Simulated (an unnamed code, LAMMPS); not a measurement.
## Liquid K2Si2O5 at 1350 K (126 atoms): a reference run and its variants

Density of this cell: 2.18 g/cm³. The cell holds 126 atoms: 28 K, 70 O and 28 Si. Its edges and angles: a = 13.179 Å, b = 13.179 Å, c = 13.179 Å, α = 90.0°, β = 90.0°, γ = 90.0°. 126 atoms (28 K, 70 O, 28 Si) placed at random at 2.18 g/cm³, melted at 4500 K for 20 ps at fixed volume with the Morse and Coulomb pair potential with partial charges (Pedone, Malavasi, Menziani, Cormack and Segre, J. Phys. Chem. B 110, 11780 (2006)). Snapshot at the end of a hold of 20 ps at 1350 K and fixed volume.

Geometry: as in the input.

Reference run: Kohn-Sham DFT, PBE, PAW (set soft_2), plane waves (unnamed code), cutoff 420 eV, Γ point, fermi-dirac smearing of 0.116 eV.

- r.m.s. force component: 2.575 eV/Å
- pressure: 6.337 GPa
- gap (highest filled to lowest empty level): 0.9835 eV
- SCF cycles: 12
- time: 44 s on 8 threads of Arm Neoverse V2, shared host

Variants, in no order:
A. own harder PAW set (930 eV)
B. hamiltonian.pseudopotentials.kind = "paw", hamiltonian.pseudopotentials.source = "jth" and scf.algorithm = "direct_min"
C. r2SCAN+rVV10 (500 eV)
D. cutoff 200 eV
E. k-mesh 2×2×2

Q: Order the variants from the smallest to the largest r.m.s. change of the forces.

E, A, B, C, D.

```csv
variant,"Δ force, r.m.s. (meV/Å)",share of r.m.s. force (%)
E. k-mesh 2×2×2,1.73,0.0673
A. own harder PAW set (930 eV),12.5,0.486
"B. hamiltonian.pseudopotentials.kind = "paw", hamiltonian.pseudopotentials.source = "jth" and scf.algorithm = "direct_min"",109,4.24
C. r2SCAN+rVV10 (500 eV),165,6.40
D. cutoff 200 eV,452,17.6
```

[Logs are printed without paths, hosts, clocks, repeated set-up lines and the standing remarks that a program may print on its own settings, such as how far it seeks lower states.]

[Hosts, paths, dates, database ids (printed as entryN), source tags and the programs' standing remarks are cut or masked in the printed files.]
